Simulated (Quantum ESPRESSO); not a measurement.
## Al (Fm-3m): a volume series of phonon spectra

Aim: how the vibrations of Al shift with volume, and the expansion that follows.

Measurements to reproduce:
- volume expansion coefficient 69 1e-6/K and heat capacity C_P per formula unit 24.2 J/mol/K near room temperature (given in “High-Throughput Prediction of Finite-Temperature Properties using the Quasi-Harmonic Approximation”, 2016, arXiv:1603.06924)

Main program and level: Quantum ESPRESSO 7.5; DFT PBEsol, scalar-relativistic, plane waves, GBRV ultrasoft pseudopotentials.

## (1) The starting structure

Symmetry: Fm-3m, No. 225, cubic system. Conventional cell: a = 4.050 Å, b = 4.050 Å, c = 4.050 Å, α = 90.00°, β = 90.00°, γ = 90.00°. Al has 12 Al at 2.86 Å nearest.

Structure file:

```cif
data_structure
_symmetry_space_group_name_H-M 'P 1'
_symmetry_Int_Tables_number 1
_cell_length_a 2.8635
_cell_length_b 2.8635
_cell_length_c 2.8635
_cell_angle_alpha 60.000
_cell_angle_beta 60.000
_cell_angle_gamma 60.000
_cell_volume 16.60
loop_
_atom_site_label
_atom_site_type_symbol
_atom_site_fract_x
_atom_site_fract_y
_atom_site_fract_z
_atom_site_occupancy
Al1 Al 0.00000 0.00000 0.00000 1
```

## (2) A first coarse run

A cheap single point shows whether the cell is a metal or an insulator and how far it is from rest; that sets the k-mesh and the occupations of what follows.

probe.in

```
&CONTROL
  calculation = 'scf'
  prefix      = 'x'
  outdir      = './tmp'
  pseudo_dir  = './pseudo'
  tprnfor     = .true.
  tstress     = .true.
  verbosity   = 'high'
/
&SYSTEM
  ibrav       = 0
  nat         = 1
  ntyp        = 1
  ecutwfc     = 40.0
  ecutrho     = 240.0
  occupations = 'smearing'
  smearing    = 'gaussian'
  degauss     = 0.01
/
&ELECTRONS
  conv_thr         = 1.0d-07
  mixing_beta      = 0.7
  electron_maxstep = 100
/
ATOMIC_SPECIES
 Al     26.9815  Al.upf
CELL_PARAMETERS angstrom
     0.000000000    2.024805000    2.024805000
     2.024805000    0.000000000    2.024805000
     2.024805000    2.024805000    0.000000000
ATOMIC_POSITIONS crystal
 Al     0.000000000   0.000000000   0.000000000
K_POINTS automatic
 8 8 8 0 0 0
```

Run with:

```
$ OMP_NUM_THREADS=1 mpirun -n 8 pw.x -nk 8 -in probe.in > probe.out
```

The log of the run:

```text
Program PWSCF v.7.5

     This program is part of the open-source Quantum ESPRESSO suite
     for quantum simulation of materials; please cite
         "P. Giannozzi et al., J. Phys.:Condens. Matter 21 395502 (2009);
         "P. Giannozzi et al., J. Phys.:Condens. Matter 29 465901 (2017);
         "P. Giannozzi et al., J. Chem. Phys. 152 154105 (2020);
     in publications or presentations arising from this work. More details at

     Message from routine setup:
     using ibrav=0 with symmetry is DISCOURAGED, use correct ibrav instead

     G-vector sticks info
     --------------------
     sticks:   dense  smooth     PW     G-vecs:    dense   smooth      PW
     Sum         499     313    109                 7119     3839     749

     Using Slab Decomposition

     bravais-lattice index     =            0
     lattice parameter (alat)  =       5.4112  a.u.
     unit-cell volume          =     112.0408 (a.u.)^3
     number of atoms/cell      =            1
     number of atomic types    =            1
     number of electrons       =         3.00
     number of Kohn-Sham states=            6
     kinetic-energy cutoff     =      40.0000  Ry
     charge density cutoff     =     240.0000  Ry
     scf convergence threshold =      1.0E-07
     mixing beta               =       0.7000
     number of iterations used =            8  plain     mixing
     Exchange-correlation= SLA  PW   PSX  PSC
                           (   1   4  10   8   0   0   0)

     celldm(1)=   5.411243  celldm(2)=   0.000000  celldm(3)=   0.000000
     celldm(4)=   0.000000  celldm(5)=   0.000000  celldm(6)=   0.000000

     crystal axes: (cart. coord. in units of alat)
               a(1) = (   0.000000   0.707107   0.707107 )
               a(2) = (   0.707107   0.000000   0.707107 )
               a(3) = (   0.707107   0.707107   0.000000 )

     reciprocal axes: (cart. coord. in units 2 pi/alat)
               b(1) = ( -0.707107  0.707107  0.707107 )
               b(2) = (  0.707107 -0.707107  0.707107 )
               b(3) = (  0.707107  0.707107 -0.707107 )

     PseudoPot. # 1 for Al read from file:
     ./pseudo/Al.upf
     Pseudo is Ultrasoft + core correction, Zval =  3.0
     Using radial grid of  893 points,  3 beta functions with:
                l(1) =   0
                l(2) =   1
                l(3) =   2
     Q(r) pseudized with  8 coefficients,  rinner =    0.900   0.900   0.900
                                                       0.900   0.900

     atomic species   valence    mass     pseudopotential
     Al                3.00    26.98150     Al( 1.00)

     48 Sym. Ops., with inversion, found

                                    s                        frac. trans.

      isym =  1     identity

 cryst.   s( 1) = (     1          0          0      )
                  (     0          1          0      )
                  (     0          0          1      )

 cart.    s( 1) = (  1.0000000 -0.0000000  0.0000000 )
                  ( -0.0000000  1.0000000  0.0000000 )
                  ( -0.0000000  0.0000000  1.0000000 )

      isym =  2     180 deg rotation - cart. axis [0,0,1]

 cryst.   s( 2) = (     0          1         -1      )
                  (     1          0         -1      )
                  (     0          0         -1      )

 cart.    s( 2) = ( -1.0000000  0.0000000  0.0000000 )
                  (  0.0000000 -1.0000000  0.0000000 )
                  (  0.0000000 -0.0000000  1.0000000 )

      isym =  3     180 deg rotation - cart. axis [0,1,0]

 cryst.   s( 3) = (     0         -1          1      )
                  (     0         -1          0      )
                  (     1         -1          0      )

 cart.    s( 3) = ( -1.0000000 -0.0000000 -0.0000000 )
                  (  0.0000000  1.0000000 -0.0000000 )
                  (  0.0000000  0.0000000 -1.0000000 )

      isym =  4     180 deg rotation - cart. axis [1,0,0]

 cryst.   s( 4) = (    -1          0          0      )
                  (    -1          0          1      )
                  (    -1          1          0      )

 cart.    s( 4) = (  1.0000000  0.0000000 -0.0000000 )
                  ( -0.0000000 -1.0000000 -0.0000000 )
                  ( -0.0000000 -0.0000000 -1.0000000 )

      isym =  5     180 deg rotation - cart. axis [1,1,0]

 cryst.   s( 5) = (    -1          0          1      )
[...]
cart.    s( 5) = ( -0.0000000  1.0000000 -0.0000000 )
[...]
isym =  6     180 deg rotation - cart. axis [1,-1,0]

 cryst.   s( 6) = (     0         -1          0      )
[...]
cart.    s( 6) = (  0.0000000 -1.0000000 -0.0000000 )
[...]
isym =  7      90 deg rotation - cart. axis [0,0,-1]

 cryst.   s( 7) = (     0          1          0      )
[...]
cart.    s( 7) = (  0.0000000  1.0000000  0.0000000 )
[...]
isym =  8      90 deg rotation - cart. axis [0,0,1]

 cryst.   s( 8) = (     1          0         -1      )
[...]
cart.    s( 8) = ( -0.0000000 -1.0000000  0.0000000 )
[...]
isym =  9     180 deg rotation - cart. axis [1,0,1]

 cryst.   s( 9) = (    -1          1          0      )
[...]
cart.    s( 9) = (  0.0000000  0.0000000  1.0000000 )
[...]
isym = 10     180 deg rotation - cart. axis [-1,0,1]

 cryst.   s(10) = (     0          0         -1      )
[...]
cart.    s(10) = ( -0.0000000  0.0000000 -1.0000000 )
[...]
isym = 11      90 deg rotation - cart. axis [0,1,0]

 cryst.   s(11) = (     0          0          1      )
[...]
cart.    s(11) = ( -0.0000000 -0.0000000  1.0000000 )
[...]
isym = 12      90 deg rotation - cart. axis [0,-1,0]

 cryst.   s(12) = (     1         -1          0      )
[...]
cart.    s(12) = (  0.0000000 -0.0000000 -1.0000000 )
[...]
isym = 13     180 deg rotation - cart. axis [0,1,1]

 cryst.   s(13) = (     1          0          0      )
[...]
cart.    s(13) = ( -1.0000000  0.0000000 -0.0000000 )
[...]
isym = 14     180 deg rotation - cart. axis [0,1,-1]

 cryst.   s(14) = (    -1          0          0      )
[...]
cart.    s(14) = ( -1.0000000 -0.0000000  0.0000000 )
[...]
isym = 15      90 deg rotation - cart. axis [-1,0,0]

 cryst.   s(15) = (     0         -1          1      )
[...]
k = 0.2652 0.2652-0.2652 (   477 PWs)   bands (ev):

     0.4295   6.9176  18.4803  18.4803  20.4135  20.4135

     occupation numbers
     1.0000   1.0000   0.0000   0.0000   0.0000   0.0000

          k =-0.3536-0.3536 0.3536 (   476 PWs)   bands (ev):

     3.1859   3.4187  18.9861  18.9861  19.2064  19.2064

     occupation numbers
     1.0000   1.0000   0.0000   0.0000   0.0000   0.0000

          k = 0.1768 0.0000 0.0000 (   495 PWs)   bands (ev):

    -2.7729  17.6003  17.6003  17.9288  20.4441  22.3051

     occupation numbers
     1.0000   0.0000   0.0000   0.0000   0.0000   0.0000

          k = 0.2652 0.0884-0.0884 (   484 PWs)   bands (ev):

    -1.7916  13.0591  16.5421  18.0682  19.2544  21.7140

     occupation numbers
     1.0000   0.0000   0.0000   0.0000   0.0000   0.0000

          k = 0.3536 0.1768-0.1768 (   471 PWs)   bands (ev):

     0.0150   8.6135  16.1951  16.9292  17.8759  23.8282

     occupation numbers
     1.0000   0.0000   0.0000   0.0000   0.0000   0.0000

          k =-0.2652-0.4419 0.4419 (   473 PWs)   bands (ev):

[...]
occupation numbers
[...]
k =-0.1768-0.3536 0.3536 (   477 PWs)   bands (ev):

[...]
occupation numbers
[...]
k =-0.0884-0.2652 0.2652 (   485 PWs)   bands (ev):

[...]
occupation numbers
[...]
k = 0.0000-0.1768 0.1768 (   489 PWs)   bands (ev):

[...]
occupation numbers
[...]
k = 0.3536 0.0000 0.0000 (   480 PWs)   bands (ev):

[...]
occupation numbers
[...]
k = 0.4419 0.0884-0.0884 (   478 PWs)   bands (ev):

[...]
occupation numbers
[...]
k =-0.1768-0.5303 0.5303 (   477 PWs)   bands (ev):

[...]
occupation numbers
[...]
k =-0.0884-0.4419 0.4419 (   479 PWs)   bands (ev):

[...]
occupation numbers
[...]
k = 0.0000-0.3536 0.3536 (   481 PWs)   bands (ev):

[...]
k = 0.5303-0.0000 0.0000 (   472 PWs)   bands (ev):

[...]
k =-0.0884-0.6187 0.6187 (   474 PWs)   bands (ev):

[...]
k = 0.0000-0.5303 0.5303 (   478 PWs)   bands (ev):

[...]
k =-0.7071 0.0000 0.0000 (   468 PWs)   bands (ev):

[...]
k = 0.3536 0.1768 0.0000 (   482 PWs)   bands (ev):

[...]
occupation numbers
[...]
k =-0.2652-0.4419 0.6187 (   481 PWs)   bands (ev):

[...]
occupation numbers
[...]
k =-0.1768-0.3536 0.5303 (   476 PWs)   bands (ev):

[...]
occupation numbers
[...]
k =-0.1768-0.5303 0.7071 (   471 PWs)   bands (ev):

[...]
occupation numbers
[...]
k =-0.0884-0.4419 0.6187 (   478 PWs)   bands (ev):

[...]
occupation numbers
[...]
k = 0.0000-0.3536 0.5303 (   481 PWs)   bands (ev):

[...]
occupation numbers
     1.0000   0.9998   0.0000   0.0000   0.0000   0.0000

          k =-0.7071 0.1768-0.0000 (   478 PWs)   bands (ev):

     5.3781   6.7234   9.5535  11.0016  17.8589  19.7771

     occupation numbers
     1.0000   1.0000   0.0000   0.0000   0.0000   0.0000

          k =-0.7071 0.3536 0.0000 (   488 PWs)   bands (ev):

     6.9453   6.9453   7.9658   8.8192  23.4703  23.4703

     occupation numbers
     1.0000   1.0000   0.0576   0.0000   0.0000   0.0000

     the Fermi energy is     7.8142 ev

!    total energy              =      -6.66386196 Ry
     estimated scf accuracy    <          7.1E-09 Ry
     smearing contrib. (-TS)   =      -0.00031316 Ry
     internal energy E=F+TS    =      -6.66354880 Ry

     The total energy is F=E-TS. E is the sum of the following terms:
     one-electron contribution =       2.96874086 Ry
     hartree contribution      =       0.00859066 Ry
     xc contribution           =      -4.24879546 Ry
     ewald contribution        =      -5.39208485 Ry

     convergence has been achieved in   4 iterations

     Forces acting on atoms (cartesian axes, Ry/au):

     atom    1 type  1   force =     0.00000000    0.00000000    0.00000000
     The non-local contrib.  to forces
     atom    1 type  1   force =     0.00000000    0.00000000    0.00000000
     The ionic contribution  to forces
     atom    1 type  1   force =    -0.00000000   -0.00000000   -0.00000000
     The local contribution  to forces
     atom    1 type  1   force =    -0.00000000    0.00000000    0.00000000
     The core correction contribution to forces
     atom    1 type  1   force =    -0.00000000   -0.00000000    0.00000000
     The Hubbard contrib.    to forces
     atom    1 type  1   force =     0.00000000    0.00000000    0.00000000
     The SCF correction term to forces
     atom    1 type  1   force =     0.00000000   -0.00000000   -0.00000000

     Total force =     0.000000     Total SCF correction =     0.000000

     Computing stress (Cartesian axis) and pressure

          total   stress  (Ry/bohr**3)                   (kbar)     P=      -20.23
  -0.00013751   0.00000000   0.00000000          -20.23        0.00        0.00
   0.00000000  -0.00013751   0.00000000            0.00      -20.23        0.00
   0.00000000   0.00000000  -0.00013751            0.00        0.00      -20.23

     kinetic stress (kbar)   1525.71      0.00      0.00
                                0.00   1525.71      0.00
                                0.00      0.00   1525.71

     local   stress (kbar)    362.67     -0.00     -0.00
                               -0.00    362.67      0.00
                               -0.00      0.00    362.67

     nonloc. stress (kbar)   1262.86     -0.00     -0.00
                               -0.00   1262.86      0.00
                               -0.00     -0.00   1262.86

     hartree stress (kbar)      3.76      0.00      0.00
                                0.00      3.76     -0.00
                                0.00     -0.00      3.76

     exc-cor stress (kbar)   2594.13      0.00     -0.00
                                0.00   2594.13     -0.00
                               -0.00     -0.00   2594.13

     corecor stress (kbar)  -3409.49     -0.00     -0.00
                               -0.00  -3409.49     -0.00
                               -0.00     -0.00  -3409.49

     ewald   stress (kbar)  -2359.86      0.00      0.00
                                0.00  -2359.86      0.00
                                0.00      0.00  -2359.86

     hubbard stress (kbar)      0.00      0.00      0.00
                                0.00      0.00      0.00
                                0.00      0.00      0.00

     DFT-D   stress (kbar)      0.00      0.00      0.00
[...]
XDM     stress (kbar)      0.00      0.00      0.00
[...]
dft-nl  stress (kbar)      0.00      0.00      0.00
                                0.00      0.00      0.00
                                0.00      0.00      0.00

     TS-vdW  stress (kbar)      0.00      0.00      0.00
                                0.00      0.00      0.00
                                0.00      0.00      0.00

     MDB     stress (kbar)      0.00      0.00      0.00
                                0.00      0.00      0.00
                                0.00      0.00      0.00

     3D-RISM stress (kbar)      0.00      0.00      0.00
                                0.00      0.00      0.00
                                0.00      0.00      0.00

     Writing all to output data dir ./tmp/x.save/ :
     XML data file, charge density, pseudopotentials, collected wavefunctions

   JOB DONE.
```

It took 1.9 s on 8 MPI ranks of Intel Xeon Platinum 8259CL at 2.50GHz (Skylake/Cascade Lake), shared host.

Numbers from this step:

```yaml
volume_per_atom: 16.60 Å³
pressure: -2.023 GPa
gap_on_the_k_mesh: 0 eV
```

The start is under -2.0 GPa at this level and looks like a metal on this mesh.

[end of part 1 of 7]

[Logs are printed without paths, hosts, clocks, repeated set-up lines and the standing remarks that a program may print on its own settings, such as how far it seeks lower states.]

[Hosts, paths, dates, database ids (printed as entryN), source tags and the programs' standing remarks are cut or masked in the printed files.]

[A step with changed settings may run another functional than the one named; its input shows which.]

[Of the runs on displaced cells, only some may be shown.]
